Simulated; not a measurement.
## Moving the knobs of a GW run on AlN (P6_3mc)

A base run on AlN (P6_3mc), then changed inputs.

Program: an electronic-structure code. Level of theory: G0W0 on PBE, plane waves, PAW. Results are calculated unless marked as measured.

This is a report of a sequence of runs, with most program output left out.

The database entry behind the starting cell differs from later determinations by our own check (inner coordinate u about 0.002 short), so it need not match the best structure at ambient conditions.

## 1. The starting structure

Symmetry: P6_3mc, No. 186, hexagonal system. The conventional cell has a = 3.113 Å, b = 3.113 Å, c = 4.981 Å, α = 90.00°, β = 90.00°, γ = 120.00°. Nearest to Al lie 4 N at 1.89 Å. Nearest to N lie 4 Al at 1.89 Å. Farther neighbours and most contacts between anions are not listed.

The cell and positions come from the Crystallography Open Database and are kept as given unless a step says otherwise. The default PAW set here is soft_2. Its files were made with PBE.

## 2. The base run: 6×6×2 mesh, 124 empty bands, screening to 120 eV

Now the one-shot GW correction: screening in the RPA, then the self-energy of the levels asked for.

input.yaml

```yaml
crystal:
  lattice:
    - [3.113, 0.0, 0.0]
    - [-1.5565, 2.695937082, 0.0]
    - [0.0, 0.0, 4.981]
  atoms:
    - { symbol: Al, position: [0.3333333333, 0.6666666667, 0.0] }
    - { symbol: Al, position: [0.6666666667, 0.3333333333, 0.5] }
    - { symbol: "N", position: [0.3333333333, 0.6666666667, 0.38] }
    - { symbol: "N", position: [0.6666666667, 0.3333333333, 0.88] }
kpoints:
  mp_grid: { grid: [6, 6, 2] }
hamiltonian:
  xc: pbe
scf:
  occupations: { method: fixed }
gw:
  n_empty_bands: 124
  ecut_chi: 120
  qp_bands: [v2, c2]
  qp_kpoints: band_edges
  screening: { model: contour_deformation }
```

Started as:

```bash
$ dft run input.yaml --threads 2 --pin off --max-ram 92160MiB --backend cuda --events-out ev --progress --plain --runs-dir out --devices 1 --max-vram 13GiB  # rebuilt from the run's record
```

It took 8.1 s on 1 × NVIDIA H100 80GB HBM3 (shared by 6 runs) with 2 threads of AMD EPYC 7R13 (Zen 3), shared host; peak memory 1.1 GiB; 9.6 s of CPU time.

Numbers from this step:

* bands summed: 132
* RPA ε∞ on this mesh (eigenvalues): 4.236, 4.236, 4.393
* plane waves in the screening matrix: 135
* q-points in the mesh: 72
* G0W0 gap on the mesh: 5.824 eV
* k of the valence top: 0, 0, 0
* k of the conduction bottom: 0, 0, 0
* starting gap on the mesh: 4.213 eV
* Z at the valence top: 0.7813
* Z at the conduction bottom: 0.8164
* least direct G0W0 gap on the computed points: 5.824 eV

The gap on the mesh goes from 4.21 eV to 5.82 eV, a correction of +1.61 eV. Between the two edge states, bare exchange in place of the xc potential would open the gap by 8.77 eV, and correlation takes back 7.16 eV.

## 3. Variant: accuracy level

Changes to input.yaml since step 2:

```diff
@@ -17,4 +17,4 @@
 gw:
-  n_empty_bands: 124
-  ecut_chi: 120
+  n_empty_bands: 94
+  ecut_chi: 100
   qp_bands: [v2, c2]
@@ -22 +22,2 @@
   screening: { model: contour_deformation }
+accuracy: low
```

Wall time 6 s (1 × NVIDIA H100 80GB HBM3 (shared by 6 runs) with 2 threads); peak memory 1 GiB.

The G0W0 gap on the mesh is 5.762 eV.

Against the base:

| setting | base | variant |
| --- | --- | --- |
| empty bands | 124 | 94 |
| screening cutoff (eV) | 120 | 100 |
| accuracy | - | low |

| quantity | variant | base |
| --- | --- | --- |
| starting gap on the mesh | 4.213 | 4.213 |
| G0W0 gap on the mesh | 5.762 | 5.824 |
| least direct G0W0 gap on the computed points | 5.762 | 5.824 |
| Z at the valence top | 0.783 | 0.781 |
| Z at the conduction bottom | 0.818 | 0.816 |

## 4. Variant: wider window of levels

Changes to input.yaml since step 3:

```diff
@@ -19,5 +19,4 @@
   ecut_chi: 100
-  qp_bands: [v2, c2]
-  qp_kpoints: band_edges
+  qp_bands: [v6, c6]
+  qp_kpoints: [[0, 0, 0]]
   screening: { model: contour_deformation }
-accuracy: low
```

Run time: 7.1 s. Hardware: 1 × NVIDIA H100 80GB HBM3 (shared by 6 runs) with 2 threads; peak memory 1 GiB; 3.7 s of CPU time.

Absolute levels on the run's own zero. QP, by row:

| k index | band | KS (eV) | Sigma_x (eV) | Sigma_c (eV) | Vxc (eV) | Z | QP linearised (eV) | QP (eV) | source | doubts |
| --- | --- | --- | --- | --- | --- | --- | --- | --- | --- | --- |
| 0 | 3 | 1.156 | -19.76 | 4.727 | -13.86 | 0.7279 | -0.0588 | -0.0174 | root |  |
| 0 | 4 | 6.291 | -21.69 | 3.495 | -17.39 | 0.7814 | 5.483 | 5.489 | root |  |
| 0 | 5 | 6.291 | -21.69 | 3.495 | -17.39 | 0.7814 | 5.483 | 5.489 | root |  |
| 0 | 6 | 6.941 | -21.7 | 3.32 | -17.67 | 0.7844 | 6.23 | 6.234 | root |  |
| 0 | 7 | 6.941 | -21.7 | 3.32 | -17.67 | 0.7844 | 6.23 | 6.234 | root |  |
| 0 | 8 | 7.12 | -21.89 | 3.377 | -17.81 | 0.7828 | 6.421 | 6.426 | root |  |
| 0 | 9 | 11.33 | -9.754 | -3.843 | -14.45 | 0.8176 | 12.19 | 12.19 | root |  |
| 0 | 10 | 13.79 | -7.947 | -4.335 | -13.2 | 0.8238 | 14.71 | 14.7 | root |  |
| 0 | 11 | 17.73 | -8.196 | -5.601 | -15.02 | 0.7595 | 18.98 | 18.95 | root |  |
| 0 | 12 | 18.29 | -5.81 | -4.993 | -11.73 | 0.8066 | 19.23 | 19.22 | root |  |
| 0 | 13 | 18.29 | -5.81 | -4.993 | -11.73 | 0.8066 | 19.23 | 19.22 | root |  |
| 0 | 14 | 20.29 | -6.406 | -5.276 | -12.78 | 0.7974 | 21.4 | 21.39 | root |  |

Against the base:

| setting | base | variant |
| --- | --- | --- |
| empty bands | 124 | 94 |
| screening cutoff (eV) | 120 | 100 |
| levels asked | v2 to c2 | v6 to c6 |
| points asked | band edges | [[0, 0, 0]] |

## 5. What came out

```
base                   : 5.82 eV, 8.1 s
accuracy level         : 5.76 eV, 6 s
wider window of levels : direct gap at the listed points 5.76 eV, 7.1 s
```

Accuracy level: the gap moves by −0.06 eV. The variant differs from the base in empty bands, screening cutoff and accuracy together, so the change can't be laid to one of them. Wider window of levels: only the listed points were computed; the least direct gap there is 5.76 eV, with empty bands, screening cutoff, levels asked and points asked changed against the base. All runs here use a coarse mesh and modest cutoffs; they test settings and are not final values. The 6×6×2 mesh is coarse for this cell (its supercell is 10 Å along the shortest edge). The RPA ε∞ on it, from the PBE start, is 4.24 and 4.39; such meshes misread the long-range screening, most where the gap is narrow.

[Paths, hosts, dates, memory and timing lines, banners, echoed tables and standing remarks are left out of the program output.]

[Logs are printed without paths, hosts, clocks, repeated set-up lines and the standing remarks that a program may print on its own settings, such as how far it seeks lower states.]

[Runs of the session that timed out or met a known fault of the program may be left out.]

[Cells called generated may have been cut or substituted from an entry of the Crystallography Open Database or the Materials Project.]

[Hosts, paths, dates, database ids (printed as entryN), source tags and the programs' standing remarks are cut or masked in the printed files.]
